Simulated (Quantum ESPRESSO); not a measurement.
# Monolayer T-ZrS2, strain +4 %: surface electronic structure

How far below the vacuum do the levels of monolayer T-ZrS2, strain +4 % lie, and where along the normal do they sit?

Program: Quantum ESPRESSO 7.5. Level of theory: DFT, PBEsol, plane waves, ultrasoft GBRV pseudopotentials, scalar-relativistic. Results are calculated unless marked as measured.

## 1. Starting point

The cell holds 3 atoms: 2 S and 1 Zr. Its edges and angles: a = 3.775 Å, b = 3.775 Å, c = 17.916 Å, α = 90.0°, β = 90.0°, γ = 120.0°. It derives from ZrS2. How the cell was made: sheets cut from a layered crystal; 1 sheet; biaxial strain (%): 4. Regions: L1, 1 atom (1 S); L2, 1 atom (1 Zr); L3, 1 atom (1 S). Vacuum lies along c.

## 2. Relaxing the atoms

Levels and vacuum steps follow bond lengths, so the atoms are relaxed first. A dispersion term is on.

The input, relax.in:

```
&control
  calculation = 'relax'
  prefix = 'pes'
  outdir = './tmp'
  pseudo_dir = './pp'
  tprnfor = .true.
  nstep = 45
  forc_conv_thr = 0.00117
/
&system
  ibrav = 0
  nat = 3
  ntyp = 2
  ecutwfc = 40.0
  ecutrho = 200.0
  occupations = 'smearing'
  nbnd = 20
  smearing = 'fd'
  degauss = 0.00147
  vdw_corr = 'dft-d3'
  dftd3_version = 4
/
&electrons
  conv_thr = 1.8e-08
  mixing_beta = 0.3
  electron_maxstep = 120
  mixing_mode = 'local-TF'
/
&ions
/
ATOMIC_SPECIES
S 32.0600 s_pbesol_v1.4.uspp.F.UPF
Zr 91.2240 zr_pbesol_v1.uspp.F.UPF
CELL_PARAMETERS angstrom
 3.775199003 0.000000000 0.000000000
 -1.887599501 3.269418240 0.000000000
 0.000000000 0.000000000 17.915640000
ATOMIC_POSITIONS crystal
S 0.333333333 0.666666667 0.581371360
Zr 0.000000000 0.000000000 0.500000000
S 0.666666667 0.333333333 0.418628640
K_POINTS automatic
6 6 1 0 0 0
```

Started as:

```sh
> OMP_NUM_THREADS=1 mpirun -n 4 pw.x -nk 4 -in relax.in > relax.out
```

The program printed:

```text
Program PWSCF v.7.5 starts

     This program is part of the open-source Quantum ESPRESSO suite
     for quantum simulation of materials; please cite
         "P. Giannozzi et al., J. Phys.:Condens. Matter 21 395502 (2009);
         "P. Giannozzi et al., J. Phys.:Condens. Matter 29 465901 (2017);
         "P. Giannozzi et al., J. Chem. Phys. 152 154105 (2020);
          URL
     in publications or presentations arising from this work. More details at

     Parallel version (MPI & OpenMP), running on       4 processor cores
     Number of MPI processes:                 4
     Threads/MPI process:                     1

     MPI processes distributed on     1 nodes
     166956 MiB available memory on the printing compute node when the environment starts

     Current dimensions of program PWSCF are:
     Max number of different atomic species (ntypx) = 10
     Max number of k-points (npk) =  40000
     Max angular momentum in pseudopotentials (lmaxx) =  4
     Message from routine setup:
     using ibrav=0 with symmetry is DISCOURAGED, use correct ibrav instead

     K-points division:     npool     =       4
     Subspace diagonalization in iterative solution of the eigenvalue problem:
     a serial algorithm will be used

     G-vector sticks info
     --------------------
     sticks:   dense  smooth     PW     G-vecs:    dense   smooth      PW
     Sum         703     559    163                71151    51011    8325

     Using Slab Decomposition

     bravais-lattice index     =            0
     lattice parameter (alat)  =       7.1341  a.u.
     unit-cell volume          =    1492.2420 (a.u.)^3
     number of atoms/cell      =            3
     number of atomic types    =            2
     number of electrons       =        24.00
     number of Kohn-Sham states=           20
     kinetic-energy cutoff     =      40.0000  Ry
     charge density cutoff     =     200.0000  Ry
     scf convergence threshold =      1.8E-08
     mixing beta               =       0.3000
     number of iterations used =            8  local-TF  mixing
     energy convergence thresh.=      1.0E-04
     force convergence thresh. =      1.2E-03
     Exchange-correlation= SLA  PW   PSX  PSC
                           (   1   4  10   8   0   0   0)
     nstep                     =           45

     celldm(1)=   7.134092  celldm(2)=   0.000000  celldm(3)=   0.000000
     celldm(4)=   0.000000  celldm(5)=   0.000000  celldm(6)=   0.000000

     crystal axes: (cart. coord. in units of alat)
               a(1) = (   1.000000   0.000000   0.000000 )
               a(2) = (  -0.500000   0.866025   0.000000 )
               a(3) = (   0.000000   0.000000   4.745615 )

     reciprocal axes: (cart. coord. in units 2 pi/alat)
               b(1) = (  1.000000  0.577350 -0.000000 )
               b(2) = (  0.000000  1.154701  0.000000 )
               b(3) = (  0.000000 -0.000000  0.210721 )

     PseudoPot. # 1 for S  read from file:
     ./pp/s_pbesol_v1.4.uspp.F.UPF
     Pseudo is Ultrasoft + core correction, Zval =  6.0
     Generated by new atomic code, or converted to UPF format
     Using radial grid of  907 points,  6 beta functions with:
                l(1) =   0
                l(2) =   0
                l(3) =   1
                l(4) =   1
                l(5) =   2
                l(6) =   2
     Q(r) pseudized with  8 coefficients,  rinner =    1.300   1.300   1.300
                                                       1.300   1.300

     PseudoPot. # 2 for Zr read from file:
     ./pp/zr_pbesol_v1.uspp.F.UPF
     Pseudo is Ultrasoft + core correction, Zval = 12.0
     Generated by new atomic code, or converted to UPF format
     Using radial grid of  887 points,  6 beta functions with:
                l(1) =   0
                l(2) =   0
                l(3) =   1
                l(4) =   1
                l(5) =   2
                l(6) =   2
     Q(r) pseudized with  6 coefficients,  rinner =    1.200   1.200   1.200
                                                       1.200   1.200

     atomic species   valence    mass     pseudopotential
     S                 6.00    32.06000     S ( 1.00)
     Zr               12.00    91.22400     Zr( 1.00)

     12 Sym. Ops., with inversion, found

   Cartesian axes

     site n.     atom                  positions (alat units)
         1        S      tau(   1) = (  -0.0000000   0.5773503   2.7589645  )
         2        Zr     tau(   2) = (   0.0000000   0.0000000   2.3728074  )
         3        S      tau(   3) = (   0.5000000   0.2886751   1.9866502  )

     --------------------------------------------
     DFT-D3 Dispersion Correction (3-body terms):
     --------------------------------------------
       Reference C6 values for interpolation:

         atom   Coordination number   C6
         S          0.000           268.01
         S          0.995           261.99
         S          1.990           251.62
         Zr         0.000          3645.44
         Zr         1.935          1137.36
         Zr         3.911           917.38

       Values used:

         atom   Coordination number  R0_AB[au]  C6      C8
         S          3.073            3.128    251.62  12327.26
         Zr         8.476            3.836    917.38 152111.45
         S          3.073            3.128    251.62  12327.26

         Molecular C6 ( Ry / a.u.^6 ) =      3828.54

     number of k points=     7  Fermi-Dirac smearing, width (Ry)=  0.0015
                       cart. coord. in units 2pi/alat
        k(    1) = (   0.0000000   0.0000000   0.0000000), wk =   0.0555556
        k(    2) = (   0.0000000   0.1924501   0.0000000), wk =   0.3333333
        k(    3) = (   0.0000000   0.3849002   0.0000000), wk =   0.3333333
        k(    4) = (   0.0000000  -0.5773503   0.0000000), wk =   0.1666667
        k(    5) = (   0.1666667   0.2886751   0.0000000), wk =   0.3333333
        k(    6) = (   0.1666667   0.4811252   0.0000000), wk =   0.6666667
        k(    7) = (   0.3333333   0.5773503   0.0000000), wk =   0.1111111

     Dense  grid:    71151 G-vectors     FFT dimensions: (  36,  36, 160)

     Smooth grid:    51011 G-vectors     FFT dimensions: (  30,  30, 144)

     Estimated max dynamical RAM per process >     111.32 MB

     Estimated total dynamical RAM >     393.17 MB

     Initial potential from superposition of free atoms

     starting charge      23.9980, renormalised to      24.0000

     negative rho (up, down):  5.952E-02 0.000E+00
     Starting wfcs are   21 randomized atomic wfcs

     total cpu time spent up to now is        1.3 secs

[...]
k = 0.0000-0.5774 0.0000 (  6360 PWs)   bands (ev):

[...]
k = 0.1667 0.4811 0.0000 (  6372 PWs)   bands (ev):

[...]
k = 0.3333 0.5774 0.0000 (  6429 PWs)   bands (ev):

[...]
2.8171   6.4045   6.5899   6.5899

     the Fermi energy is    -1.8540 ev

!    total energy              =    -147.53045463 Ry
     estimated scf accuracy    <          5.1E-10 Ry
     smearing contrib. (-TS)   =      -0.00000000 Ry
     internal energy E=F+TS    =    -147.53045463 Ry

     The total energy is F=E-TS. E is the sum of the following terms:
     one-electron contribution =    -595.58465861 Ry
     hartree contribution      =     297.80144247 Ry
     xc contribution           =     -34.31245123 Ry
     ewald contribution        =     184.60565207 Ry
     DFT-D3 Dispersion         =      -0.04043934 Ry

     convergence has been achieved in  11 iterations

     negative rho (up, down):  6.238E-02 0.000E+00

     Forces acting on atoms (cartesian axes, Ry/au):

     atom    1 type  1   force =     0.00000000    0.00000000    0.00009242
     atom    2 type  2   force =    -0.00000000    0.00000000    0.00000000
     atom    3 type  1   force =    -0.00000000   -0.00000000   -0.00009242

     Total force =     0.000131     Total SCF correction =     0.000054
     SCF correction compared to forces is large: reduce conv_thr to get better values
     Energy error            =      3.4E-04 Ry
     Gradient error          =      9.2E-05 Ry/Bohr

     number of scf cycles    =   5
     number of bfgs steps    =   4

     energy             old  =    -147.5301161439 Ry
     energy             new  =    -147.5304546341 Ry

     CASE: energy            _new < energy            _old

     new trust radius        =       0.0004534664 bohr
     new conv_thr            =       0.0000000002 Ry

ATOMIC_POSITIONS (crystal)
S                0.3333333330        0.6666666670        0.5766234657
Zr               0.0000000000        0.0000000000        0.5000000000
S                0.6666666670        0.3333333330        0.4233765343

     XML data file
     NEW-OLD atomic charge density approx. for the potential

     negative rho (up, down):  6.238E-02 0.000E+00

     total cpu time spent up to now is      103.5 secs

     per-process dynamical memory:    64.0 Mb

     Self-consistent Calculation

     iteration #  1     ecut=    40.00 Ry     beta= 0.30
     Davidson diagonalization with overlap
     ethr =  1.00E-06,  avg # of iterations =  2.0

     Threshold (ethr) on eigenvalues was too large:
     Diagonalizing with lowered threshold

     Davidson diagonalization with overlap
     ethr =  1.15E-10,  avg # of iterations =  5.0

     negative rho (up, down):  6.238E-02 0.000E+00

     total cpu time spent up to now is      106.3 secs

     total energy              =    -147.53045515 Ry
     estimated scf accuracy    <       0.00000005 Ry

     iteration #  2     ecut=    40.00 Ry     beta= 0.30
     Davidson diagonalization with overlap
     ethr =  1.99E-10,  avg # of iterations =  1.0

     negative rho (up, down):  6.238E-02 0.000E+00

     total cpu time spent up to now is      107.9 secs

     total energy              =    -147.53045514 Ry
     estimated scf accuracy    <       0.00000003 Ry

     iteration #  3     ecut=    40.00 Ry     beta= 0.30
     Davidson diagonalization with overlap
     ethr =  1.08E-10,  avg # of iterations =  2.0

     negative rho (up, down):  6.238E-02 0.000E+00

     total cpu time spent up to now is      109.7 secs

     total energy              =    -147.53045514 Ry
     estimated scf accuracy    <          1.2E-09 Ry

     iteration #  4     ecut=    40.00 Ry     beta= 0.30
     Davidson diagonalization with overlap
     ethr =  5.14E-12,  avg # of iterations =  2.1

     negative rho (up, down):  6.238E-02 0.000E+00

     total cpu time spent up to now is      111.4 secs

     total energy              =    -147.53045514 Ry
     estimated scf accuracy    <          3.3E-10 Ry

     iteration #  5     ecut=    40.00 Ry     beta= 0.30
     Davidson diagonalization with overlap
     ethr =  1.38E-12,  avg # of iterations =  2.0

     negative rho (up, down):  6.238E-02 0.000E+00

     total cpu time spent up to now is      112.5 secs

     End of self-consistent calculation

          k = 0.0000 0.0000 0.0000 (  6351 PWs)   bands (ev):

[...]
3.0247   3.1403   3.5992   3.9087

          k = 0.0000 0.1925 0.0000 (  6359 PWs)   bands (ev):

[...]
2.8311   3.7941   4.3045   4.6196

          k = 0.0000 0.3849 0.0000 (  6374 PWs)   bands (ev):

[...]
2.9576   4.2986   5.2105   5.5268

          k = 0.0000-0.5774 0.0000 (  6360 PWs)   bands (ev):

   -51.2301 -29.3934 -29.2810 -29.2320 -13.8225 -13.3688  -6.5062  -4.9862
    -4.7907  -4.3375  -3.4581  -3.3508  -0.9861   0.6927   0.8102   3.2322
     3.7812   4.0365   4.8597   6.1266

          k = 0.1667 0.2887 0.0000 (  6349 PWs)   bands (ev):

   -51.2350 -29.3070 -29.2983 -29.2253 -14.0115 -13.5522  -5.5636  -5.3681
    -4.9611  -4.3460  -3.8510  -2.6547  -0.2772   0.0454   0.9586   2.2087
     2.5267   4.7173   5.0352   5.6006

          k = 0.1667 0.4811 0.0000 (  6372 PWs)   bands (ev):

   -51.2301 -29.3663 -29.2818 -29.2592 -13.7143 -13.4880  -6.0814  -5.3839
    -4.6487  -4.2548  -4.1105  -3.2870  -0.4265   0.5798   0.7378   2.5383
     3.4432   5.0504   5.6552   6.0640

          k = 0.3333 0.5774 0.0000 (  6429 PWs)   bands (ev):

   -51.2284 -29.3285 -29.3285 -29.2763 -13.5389 -13.5389  -5.5267  -5.5267
    -5.4431  -3.9840  -3.9840  -3.7737  -0.3093   0.7384   0.7384   2.8168
     2.8168   6.4035   6.5895   6.5895

     the Fermi energy is    -1.8544 ev

!    total energy              =    -147.53045515 Ry
     estimated scf accuracy    <          1.5E-10 Ry
     smearing contrib. (-TS)   =      -0.00000000 Ry
     internal energy E=F+TS    =    -147.53045515 Ry

     The total energy is F=E-TS. E is the sum of the following terms:
     one-electron contribution =    -595.54680786 Ry
     hartree contribution      =     297.78221892 Ry
     xc contribution           =     -34.31217941 Ry
     ewald contribution        =     184.58675177 Ry
     DFT-D3 Dispersion         =      -0.04043857 Ry

     convergence has been achieved in   5 iterations

     negative rho (up, down):  6.238E-02 0.000E+00

     Forces acting on atoms (cartesian axes, Ry/au):

     atom    1 type  1   force =     0.00000000    0.00000000    0.00000252
     atom    2 type  2   force =     0.00000000    0.00000000    0.00000000
     atom    3 type  1   force =     0.00000000    0.00000000   -0.00000252

     Total force =     0.000004     Total SCF correction =     0.000004
     SCF correction compared to forces is large: reduce conv_thr to get better values
     Energy error            =      5.1E-07 Ry
     Gradient error          =      2.5E-06 Ry/Bohr

     bfgs converged in   6 scf cycles and   5 bfgs steps
     (criteria: energy <  1.0E-04 Ry, force <  1.2E-03 Ry/Bohr)

     End of BFGS Geometry Optimization

     Final energy             =    -147.5304551487 Ry

     File ./tmp/pes.bfgs deleted, as requested
Begin final coordinates

ATOMIC_POSITIONS (crystal)
S                0.3333333330        0.6666666670        0.5766234657
Zr               0.0000000000        0.0000000000        0.5000000000
S                0.6666666670        0.3333333330        0.4233765343
End final coordinates

     XML data file, charge density, pseudopotentials, collected wavefunctions

     Called by init_run:

     Called by electrons:

     Called by c_bands:

     Called by *egterg:

     Called by h_psi:
                                        0.00s GPU  (     521 calls)

     General routines

     Parallel routines

=------------------------------------------------------------------------------=
   JOB DONE.
=------------------------------------------------------------------------------=
```

Run time: 1.9 min. Hardware: 4 MPI ranks of Arm Neoverse N1, shared host; 7.6 min of CPU time.

Step by step:

| step | energy less that of the first step (eV) | largest force (eV/Å) |
| --- | --- | --- |
| 1 | 0.0000 | 0.8231 |
| 2 | -0.0252 | 0.6641 |
| 3 | -0.0467 | 0.4870 |
| 4 | -0.0663 | 0.2132 |
| 5 | -0.0709 | 0.0024 |
| 6 | -0.0709 | 0.0001 |

The atoms that moved most (Å):

| atom | dx | dy | dz | length |
| --- | --- | --- | --- | --- |
| S1 | 0.000 | 0.000 | -0.085 | 0.085 |
| S3 | 0.000 | 0.000 | 0.085 | 0.085 |

Final coordinates:

```xyz
3
Lattice="3.7752 0.0000 0.0000 -1.8876 3.2694 0.0000 0.0000 0.0000 17.9156" Properties=species:S:1:pos:R:3
S     0.0000    2.1796   10.3306
Zr    0.0000    0.0000    8.9578
S     1.8876    1.0898    7.5851
```

Numbers from this step:

* free energy: -2007.2541 eV
* Fermi energy: -1.854 eV
* gap on the k-mesh: 1.477 eV

The relaxation ends 24 meV an atom lower, with a largest force of 6.5e-5 eV/Å.

[end of part 1 of 3]

[Logs are printed without paths, hosts, clocks, repeated set-up lines and the standing remarks that a program may print on its own settings, such as how far it seeks lower states.]

[Hosts, paths, dates, database ids (printed as entryN), source tags and the programs' standing remarks are cut or masked in the printed files.]

[Maps of the electrostatic potential energy from the unnamed code leave out the sawtooth potential of an applied field or a dipole correction, so their vacuum need not be flat; work functions include it.]
